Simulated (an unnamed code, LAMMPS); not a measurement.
# Site preference of Ge in place of Si in regrown after partial melting: C with 5 % Si on C sites, (111) (192 atoms)

At which site of regrown after partial melting: C with 5 % Si on C sites, (111) (192 atoms) does Ge in place of Si cost least, and what about the site decides it?

Method: Kohn-Sham DFT, PBE, PAW (set soft_2), plane waves, in the unnamed code.

### Step 1. The starting structure

The cell holds 192 atoms: 10 Si and 182 C. Cell: a = 10.086 Å, b = 8.735 Å, c = 12.823 Å, α = 90.0°, β = 90.0°, γ = 90.0°. It derives from C (diamond C) and Si. A 2 x 1 x 2 block of diamond C (a = 3.566 Å), 5 % of C replaced at random by Si with its (111) planes normal to z; the lower 50 % held fixed, the rest melted at 8000 K for 10 ps and cooled to 300 K at 50 K/ps with the Tersoff potential (Tersoff, Phys. Rev. B 39, 5566 (1989)); then all atoms free for 10 ps at 300 K, the cell's length along z at zero stress. Regions: crystal, 96 atoms (3 Si and 93 C); remelted part, 96 atoms (89 C and 7 Si).

What the set-up can't give: The network of bonds at the start is that of the classical potential that made the cell, and needn't be the one that DFT or experiment would give.

### Step 2. Single point at the start

A single point comes first, to see the forces before anything moves.

File input.yaml:

```yaml
crystal:
  lattice:
    - [10.08617, 0.0, 0.0]
    - [0.0, 8.73488, 0.0]
    - [0.0, 0.0, 12.82313]
  atoms:
    - { symbol: Si, position: [0.85004, 0.06442, 0.93836] }
    - { symbol: Si, position: [0.85583, 0.05718, 0.08871] }
    - { symbol: C, position: [0.2349, 0.97129, 0.11354] }
    - { symbol: C, position: [0.23173, 0.97618, 0.23796] }
    - { symbol: C, position: [0.99729, 0.96113, 0.12197] }
    - { symbol: C, position: [0.9915, 0.97216, 0.24365] }
    - { symbol: C, position: [0.85298, 0.24804, 0.11676] }
    - { symbol: C, position: [0.85868, 0.23438, 0.24305] }
    - { symbol: C, position: [0.10565, 0.56848, 0.95221] }
    - { symbol: C, position: [0.11039, 0.56364, 0.07532] }
    - { symbol: C, position: [0.98836, 0.48901, 0.11456] }
    - { symbol: C, position: [0.98525, 0.47868, 0.23875] }
    - { symbol: C, position: [0.23644, 0.48122, 0.11638] }
    - { symbol: C, position: [0.23319, 0.47898, 0.2389] }
    - { symbol: C, position: [0.11319, 0.72611, 0.11525] }
    - { symbol: C, position: [0.11303, 0.72415, 0.23709] }
    - { symbol: Si, position: [0.10838, 0.23242, 0.11697] }
    - { symbol: C, position: [0.10811, 0.22388, 0.24674] }
    - { symbol: C, position: [0.98248, 0.13947, 0.28247] }
    - { symbol: C, position: [0.98475, 0.14283, 0.40706] }
    - { symbol: C, position: [0.23667, 0.14187, 0.27915] }
    - { symbol: C, position: [0.23771, 0.13873, 0.40021] }
    - { symbol: C, position: [0.10661, 0.39371, 0.28211] }
    - { symbol: C, position: [0.11235, 0.39148, 0.40372] }
    - { symbol: C, position: [0.85914, 0.72569, 0.11692] }
    - { symbol: C, position: [0.85788, 0.72902, 0.23768] }
    - { symbol: C, position: [0.23774, 0.64458, 0.27881] }
    - { symbol: C, position: [0.23665, 0.64441, 0.39915] }
    - { symbol: C, position: [0.98083, 0.63975, 0.27759] }
    - { symbol: C, position: [0.98685, 0.63582, 0.40284] }
    - { symbol: C, position: [0.86301, 0.8884, 0.28153] }
    - { symbol: C, position: [0.86633, 0.89199, 0.40332] }
    [... 154 atom lines left out ...]
    - { symbol: C, position: [0.48551, 0.80696, 0.4376] }
    - { symbol: C, position: [0.48682, 0.97995, 0.60021] }
    - { symbol: C, position: [0.73693, 0.81018, 0.43937] }
    - { symbol: C, position: [0.6078, 0.75655, 0.6944] }
    - { symbol: C, position: [0.60978, 0.06044, 0.43994] }
    - { symbol: C, position: [0.61005, 0.06711, 0.55856] }
kpoints:
  mp_grid: { grid: [1, 2, 1] }
hamiltonian:
  xc: pbe
scf:
  occupations: { method: fermi_dirac, width: 0.05 }
output:
  forces: true
```

Run with:

```
$ dft run input.yaml --threads 4 --pin off --max-ram 8192MiB --backend cpu --events-out ev --progress --plain --runs-dir out
```

Numbers of over 12 decimals in the logs are rounded to 6 here.

What it wrote:

```text
Engine: dft, x86_64-unknown-linux-gnu
Pseudopotentials: kind: paw
Pseudopotential: Si, paw, valence charge 4, recommended cutoff 420 eV (normal), Si.paw
Pseudopotential: C, paw, valence charge 4, recommended cutoff 420 eV (normal), C.paw
[... 5 lines on functional and potentials left out ...]
Crystal: 192 atoms, lattice volume = 1129.737 Å³
Basis set: ecut = 420 eV, 22083 PW (Γ), exchange–correlation on 144×120×180 points (8 copies of the dense FFT grid, shifted against one another)
Bands: 576, of which v1, the nominal top of the filled ones, is band 384 counted from 1 (383 counted from 0)
Symmetry: 1 space group operations
Space group: P1 (ITA 1), of the structure as read, at distance tolerance 1.0e-4 Å
k-points: 2
[... 5 lines on functional and potentials left out ...]
Initial density: superposition of atomic densities (neutral atoms: chi_scale 0, normalization atom), corrected by the library's trained network
Initial wavefunctions: pseudopotential atomic-orbital guess
Functional: x = pbe(κ = 0.804, μ = 0.219515), c = pbe(β = 0.066725)
SCF iter   1: F=—  HF=-51943.016557 eV  |F-HF|=—  |Δ(HF+E_count)|=         —  Δρ=1.24e-2  dr2=3.49e0  ethr=1.77e-3  ⟨swp⟩=5.5  Hψ=4685  notcnv=0  defer=356
preconditioner: auto → Resta (q_TF=auto, 2.558 Å⁻¹)  ε∞=4.5  [insulator: Δε(μ)=0.232 eV  Ē_g=16.327 eV  σ=0.050 eV  W_gap=0.82  n_scr=336 (ndim 8)  ℏωp=30.6 eV  f_vac=0.000  D(μ)=3.53/eV (n_scr^D=6)  ε∞_Penn≈4.5]
SCF iter   2: F=—  HF=-51942.504548 eV  |F-HF|=—  |Δ(HF+E_count)|=   5.12e-1  Δρ=5.75e-3  dr2=7.31e-1  ethr=4.54e-4  ⟨swp⟩=2.0  Hψ=1348  notcnv=0  defer=367
SCF iter   3: F=—  HF=-51942.338399 eV  |F-HF|=—  |Δ(HF+E_count)|=   1.66e-1  Δρ=1.37e-3  dr2=3.67e-2  ethr=9.52e-5  ⟨swp⟩=3.0  Hψ=1206  notcnv=0  defer=105
automatic band count: iteration 3 solves 445 bands in place of 576: the levels show a gap, and the empty bands left out lie too high to hold charge; the band table lists the bands solved (type scf.n_extra_bands for more)
SCF iter   4: F=—  HF=-51942.333053 eV  |F-HF|=—  |Δ(HF+E_count)|=   5.35e-3  Δρ=5.28e-4  dr2=3.55e-3  ethr=4.77e-6  ⟨swp⟩=2.5  Hψ=1457  notcnv=0  defer=103
SCF iter   5: F=—  HF=-51942.332801 eV  |F-HF|=—  |Δ(HF+E_count)|=   2.52e-4  Δρ=1.30e-4  dr2=2.07e-4  ethr=4.62e-7  ⟨swp⟩=2.0  Hψ=1251  notcnv=0  defer=103
SCF iter   6: F=—  HF=-51942.332755 eV  |F-HF|=—  |Δ(HF+E_count)|=   4.55e-5  Δρ=4.68e-5  dr2=4.81e-5  ethr=2.70e-8  ⟨swp⟩=2.0  Hψ=1329  notcnv=0  defer=103
SCF iter   7: F=—  HF=-51942.332654 eV  |F-HF|=—  |Δ(HF+E_count)|=   1.01e-4  Δρ=1.74e-5  dr2=7.13e-6  ethr=6.27e-9  ⟨swp⟩=2.0  Hψ=791  notcnv=0  defer=103
SCF iter   8: F=—  HF=-51942.332654 eV  |F-HF|=—  |Δ(HF+E_count)|=   2.96e-7  Δρ=4.63e-6  dr2=5.62e-7  ethr=9.29e-10  ⟨swp⟩=2.0  Hψ=791  notcnv=0  defer=103
SCF iter   9: F=-51942.332654 eV  HF=-51942.332654 eV  |F-HF|=1.40e-8  |Δ(HF+E_count)|=   2.68e-8  Δρ=9.13e-7  dr2=1.68e-8  ethr=1.30e-11  ⟨swp⟩=4.0  Hψ=2545  notcnv=0
SCF 1 converged in 9 iterations: F = -51942.332654 eV  dr2 = 1.68e-8
  greatest PAW one-centre occupation: 0.738 electrons in one spin orbital (limit 2), on the Si atom at site 1 (counted from 0), in its partial waves of l = 0
SCF converged after 9 iterations
Free energy (F): -51942.332654 eV
Harris-Foulkes:  -51942.332654 eV  (|F-HF|=1.40e-8)
Internal energy: -51942.301666 eV  (E = F + TS)
E sigma→0 (E₀):  -51942.317160 eV
Entropy (-TS):   -0.030988 eV (-0.161 meV/atom)
Fermi energy:    14.965494 eV
--- Per-component energies (eV) ---
  E_band       = 3610.240838
  E_kinetic    = 17428.536021
  E_local      = -12630.575040  (includes V_loc(G=0)·N_el)
  E_nonlocal   = 5176.504318
  E_hartree    = 3227.712038
  E_xc         = -9487.365270
  E_vxc        = -11564.404991  (∫ρ·V_xc dr)
  E_paw        = -23204.354131  (= ΣΔE_a)
  E_vpaw       = -1255.244681  (= ΣTr[D̂ρ^β])
  E_aug_tail   = 0.001623  (compensation charges beyond the density's cutoff)
  E_ewald      = -32452.761225
  E_smearing   = -0.030988  (= −TS)
  E_closure    = -0.000000  (closes the sum)
  Σ components = -51942.332654   (vs F -51942.332654, Δ=0.00e0)
--- Forces (eV/Å), atoms counted from 1 ---
  atom   1  Si     2.69006945    -1.53436832    -3.70894114
  atom   2  Si     1.55739260     0.68450651     2.43480383
  atom   3  C      1.19240631     1.41457265    -0.50879019
  atom   4  C      2.24627974    -0.44172777    -1.24205199
  atom   5  C      0.82550653     0.27036700     0.36327034
  atom   6  C     -1.58217399    -0.18338266    -1.17080847
  atom   7  C      0.79840124     2.33365630     0.94310926
  atom   8  C     -0.63566313    -1.07310453    -1.34724237
  atom   9  C      0.87107354    -1.40226191    -0.82868965
  atom  10  C      0.91690913     0.76828306    -0.66535842
  atom  11  C     -1.97399191    -1.35983673     0.43266327
  atom  12  C     -0.68361882    -0.30026843    -0.28231578
  atom  13  C     -0.88390366     0.50590132     0.46934430
  atom  14  C      0.57255178    -0.74079859     0.69420566
[...]
atom 191  C     -0.53361176    -0.77378268    -0.24581169
  atom 192  C     -0.13015337    -0.95624046     3.01258119
  max |Σ_I F_I| component: 3.70e-5 eV/Å
```

It took 44 s on 4 threads of Intel Xeon Platinum 8488C (Sapphire Rapids), shared host; peak memory 6.1 GiB.

In the SCF lines HF is the Harris–Foulkes energy and dr2 the Hartree energy of the density residual, in eV; the loop may stop once dr2 is under the threshold and the program's other checks hold. Hψ counts applications of the Hamiltonian.

The r.m.s. force at the start is 1.1 eV/Å.

### Step 3. Relaxation

The atoms are relaxed in the fixed cell, aiming at the force tolerance of the input.

File input.yaml:

```yaml
crystal:
  lattice:
    - [10.08617, 0.0, 0.0]
    - [0.0, 8.73488, 0.0]
    - [0.0, 0.0, 12.82313]
  atoms:
    [... the 192 atom lines of step 2 ...]
kpoints:
  mp_grid: { grid: [1, 2, 1] }
hamiltonian:
  xc: pbe
scf:
  occupations: { method: fermi_dirac, width: 0.05 }
output:
  forces: true
relax:
  f_tol: 0.05
  max_steps: 120
```

What it wrote:

```text
[...]
Crystal: 192 atoms, lattice volume = 1129.737 Å³
Basis set: ecut = 420 eV, 22083 PW (Γ), exchange–correlation on 144×120×180 points (8 copies of the dense FFT grid, shifted against one another)
Bands: 576, of which v1, the nominal top of the filled ones, is band 384 counted from 1 (383 counted from 0)
Symmetry: 1 space group operations
[...]
k-points: 2
[...]
SCF iter   1: F=—  HF=-51943.016649 eV  |F-HF|=—  |Δ(HF+E_count)|=         —  Δρ=1.24e-2  dr2=3.49e0  ethr=1.77e-3  ⟨swp⟩=5.5  Hψ=4685  notcnv=0  defer=356
[...]
SCF iter   6: F=-51942.332620 eV  HF=-51942.332656 eV  |F-HF|=3.67e-5  |Δ(HF+E_count)|=   1.53e-5  Δρ=4.42e-5  dr2=4.35e-5  ethr=8.14e-9  ⟨swp⟩=2.0  Hψ=2953  notcnv=0
SCF 1 converged in 6 iterations: F = -51942.332620 eV  dr2 = 4.35e-5
[...]
relax step   1: F+E_penalty+E_count = -51942.33261956 eV  Δ(F+E_penalty+E_count) = +0.000e0 eV  max|allowed force component| = 4.556e0 eV/Å  Δτ_max = 0.0000 Å  (6 SCF iters, dr2 threshold 6.25e-5 eV, accepted)
[...]
relax step   2: F+E_penalty+E_count = -51949.90912287 eV  Δ(F+E_penalty+E_count) = -7.577e0 eV  max|allowed force component| = 1.651e0 eV/Å  Δτ_max = 0.1973 Å  (6 SCF iters, dr2 threshold 1.00e-4 eV, accepted)
[...]
relax step   3: F+E_penalty+E_count = -51951.57855695 eV  Δ(F+E_penalty+E_count) = -1.669e0 eV  max|allowed force component| = 1.285e0 eV/Å  Δτ_max = 0.2000 Å  (6 SCF iters, dr2 threshold 1.00e-4 eV, accepted)
relax step   4: F+E_penalty+E_count = -51951.62131023 eV  Δ(F+E_penalty+E_count) = -4.275e-2 eV  max|allowed force component| = 7.736e-1 eV/Å  Δτ_max = 0.0843 Å  (6 SCF iters, dr2 threshold 1.00e-4 eV, accepted)
relax step   5: F+E_penalty+E_count = -51951.04079293 eV  Δ(F+E_penalty+E_count) = +5.805e-1 eV  max|allowed force component| = 1.913e0 eV/Å  Δτ_max = 0.2000 Å  (6 SCF iters, dr2 threshold 1.00e-4 eV, rejected (line search))
relax step   6: F+E_penalty+E_count = -51951.76723518 eV  Δ(F+E_penalty+E_count) = -1.459e-1 eV  max|allowed force component| = 2.433e-1 eV/Å  Δτ_max = 0.0470 Å  (9 SCF iters, accepted)
relax step   7: F+E_penalty+E_count = -51951.77202296 eV  Δ(F+E_penalty+E_count) = -4.788e-3 eV  max|allowed force component| = 8.265e-2 eV/Å  Δτ_max = 0.0116 Å  (6 SCF iters, dr2 threshold 5.86e-6 eV, accepted)
[...]
relax step   8: F+E_penalty+E_count = -51951.77358003 eV  Δ(F+E_penalty+E_count) = -1.557e-3 eV  max|allowed force component| = 3.397e-2 eV/Å  Δτ_max = 0.0035 Å  (6 SCF iters, accepted)
SCF converged after 6 iterations
Free energy (F): -51951.773580 eV
[...]
Internal energy: -51951.753173 eV  (E = F + TS)
E sigma→0 (E₀):  -51951.763377 eV
Entropy (-TS):   -0.020407 eV (-0.106 meV/atom)
Fermi energy:    14.750670 eV
[...]
--- Forces (eV/Å), atoms counted from 1 ---
  atom   1  Si     0.00194303     0.00654778    -0.00463937
  atom   2  Si     0.00607489     0.00547390    -0.01633372
  atom   3  C     -0.00208891     0.00037156     0.00076624
  atom   4  C     -0.00150003    -0.00027080    -0.00088135
  atom   5  C      0.00066012     0.00239776     0.00231218
  atom   6  C      0.00324468     0.00024350     0.00052541
  atom   7  C      0.00377016    -0.00543240    -0.00242270
  atom   8  C      0.00010538     0.00074220     0.00120557
  atom   9  C      0.00243533     0.00069776    -0.00383766
  atom  10  C     -0.00230637     0.00011843     0.00023446
  atom  11  C      0.00110417    -0.00025524     0.00031802
  atom  12  C     -0.00047108     0.00030697     0.00093383
  atom  13  C      0.00032535     0.00077625    -0.00009147
  atom  14  C     -0.00031125     0.00047047     0.00037739
[...]
atom 191  C      0.00095243     0.00018165     0.00186193
  atom 192  C     -0.00067219     0.00183731    -0.00133817
  max |Σ_I F_I| component: 8.71e-5 eV/Å
--- Relaxed structure (8 steps of the walk, 7 accepted, 0 SCFs on fresh bases) ---
  F+E_penalty+E_count = -51951.77358003 eV   max|allowed force component| = 3.397e-2 eV/Å
  atoms:
    - { symbol: Si, position: [0.862212, 0.062840, 0.923490] }
    - { symbol: Si, position: [0.860452, 0.062249, 0.081447] }
    - { symbol: C, position: [0.239785, 0.973785, 0.113635] }
    - { symbol: C, position: [0.235745, 0.977903, 0.236986] }
[...]
- { symbol: C, position: [0.607340, 0.064255, 0.563667] }
```

Run time: 5.2 min. Hardware: 4 threads; peak memory 3.9 GiB; 19 min of CPU time.

The program notes that it cut back its work space to fit the memory limit.

The relaxation converged after 8 steps, 9.44 eV below its start, with a largest force component of 0.034 eV/Å.

### Step 4. Single point at the relaxed geometry

The electronic structure is read at the final geometry, in a run of its own.

File input.yaml:

```yaml
crystal:
  lattice:
    - [10.08617, 0.0, 0.0]
    - [0.0, 8.73488, 0.0]
    - [0.0, 0.0, 12.82313]
  atoms:
    - { symbol: Si, position: [0.86221, 0.06284, 0.92349] }
    - { symbol: Si, position: [0.86045, 0.06225, 0.08145] }
    - { symbol: C, position: [0.23979, 0.97379, 0.11363] }
    - { symbol: C, position: [0.23574, 0.9779, 0.23699] }
    - { symbol: C, position: [0.99938, 0.96067, 0.11887] }
    - { symbol: C, position: [0.98845, 0.97386, 0.23877] }
    [... 180 atom lines left out ...]
    - { symbol: C, position: [0.48113, 0.81322, 0.43898] }
    - { symbol: C, position: [0.481, 0.98307, 0.60492] }
    - { symbol: C, position: [0.73381, 0.81533, 0.43482] }
    - { symbol: C, position: [0.60192, 0.7582, 0.69672] }
    - { symbol: C, position: [0.60841, 0.06197, 0.44046] }
    - { symbol: C, position: [0.60734, 0.06425, 0.56367] }
kpoints:
  mp_grid: { grid: [1, 2, 1] }
hamiltonian:
  xc: pbe
scf:
  occupations: { method: fermi_dirac, width: 0.05 }
output:
  forces: true
  stress: true
  populations: true
  dos:
    method: { smearing: { sigma: 0.08 } }
    de: 0.1
    projected: { site_lists: { C: [C], Si: [Si] } }
  eigenvalues: true
  write_density: true
  write_potential: true
  volumetric_format: npy
```

What it wrote:

```text
[...]
Crystal: 192 atoms, lattice volume = 1129.737 Å³
Basis set: ecut = 420 eV, 22083 PW (Γ), exchange–correlation on 144×120×180 points (8 copies of the dense FFT grid, shifted against one another)
Bands: 576, of which v1, the nominal top of the filled ones, is band 384 counted from 1 (383 counted from 0)
Symmetry: 1 space group operations
[...]
k-points: 2
[...]
SCF iter   1: F=—  HF=-51952.272933 eV  |F-HF|=—  |Δ(HF+E_count)|=         —  Δρ=1.00e-2  dr2=2.00e0  ethr=1.77e-3  ⟨swp⟩=6.5  Hψ=4696  notcnv=0  defer=355
[...]
SCF iter   9: F=-51951.773563 eV  HF=-51951.773563 eV  |F-HF|=1.68e-8  |Δ(HF+E_count)|=   3.78e-8  Δρ=9.61e-7  dr2=1.96e-8  ethr=1.30e-11  ⟨swp⟩=19.0  Hψ=9355  notcnv=0
SCF 1 converged in 9 iterations: F = -51951.773563 eV  dr2 = 1.96e-8
[...]
SCF converged after 9 iterations
Free energy (F): -51951.773563 eV
[...]
Internal energy: -51951.753136 eV  (E = F + TS)
E sigma→0 (E₀):  -51951.763350 eV
Entropy (-TS):   -0.020427 eV (-0.106 meV/atom)
Fermi energy:    14.750636 eV
[...]
--- Forces (eV/Å), atoms counted from 1 ---
  atom   1  Si     0.00246643     0.00800556    -0.00356488
  atom   2  Si     0.00847487     0.00589109    -0.01834061
  atom   3  C     -0.00443190    -0.00232035     0.00324771
  atom   4  C      0.00103990     0.00166980    -0.00445935
  atom   5  C      0.00206105     0.00443940     0.00213091
  atom   6  C      0.00230876     0.00045759    -0.00246730
  atom   7  C      0.00540758    -0.00460969    -0.00095545
  atom   8  C     -0.00115772     0.00016302     0.00040055
  atom   9  C      0.00137746    -0.00007951    -0.00128177
  atom  10  C     -0.00530973     0.00047343    -0.00211244
  atom  11  C      0.00246888     0.00022648     0.00282995
  atom  12  C     -0.00067831    -0.00016065     0.00034423
  atom  13  C      0.00166419    -0.00075758     0.00049379
  atom  14  C     -0.00062907     0.00022162    -0.00048103
[...]
atom 191  C     -0.00043311    -0.00154759     0.00190434
  atom 192  C      0.00059845     0.00337636    -0.00168592
  max |Σ_I F_I| component: 6.47e-5 eV/Å
--- Stress (GPa, compression-positive) ---
       31.766836      -2.140980      -0.009397
       -2.140979      34.565666       0.335959
       -0.009396       0.335961      -0.965284
  P = ⅓ Tr σ = 21.7891 GPa (217.891 kbar)
--- Band table (eV) ---
[...]
--- Löwdin populations: 192 sites ---
  site symbol       q [e]
     0     Si      3.1228
     1     Si      3.0798
     2      C      3.9808
[...]
191      C      3.9844
  spilling = 0.004315 (of n_electrons = 768.000000)
```

Wall time 75 s (4 threads); peak memory 6.1 GiB.

Read from the output:

```
free energy                                      : -51951.7736 eV
free energy per atom                             : -270.5822 eV/atom
SCF cycles                                       : 9
pressure                                         : 21.79 GPa
r.m.s. force component                           : 0.00479 eV/Å
longest force                                    : 0.03977 eV/Å
Fermi energy                                     : 14.75 eV
spacing of highest filled and lowest empty level : 0.3393 eV
levels partly filled by over 2 per cent          : 2
spilling of the projection                       : 0.004315
```

[end of part 1 of 2]

[Logs are printed without paths, hosts, clocks, repeated set-up lines and the standing remarks that a program may print on its own settings, such as how far it seeks lower states.]

[Hosts, paths, dates, database ids (printed as entryN), source tags and the programs' standing remarks are cut or masked in the printed files.]
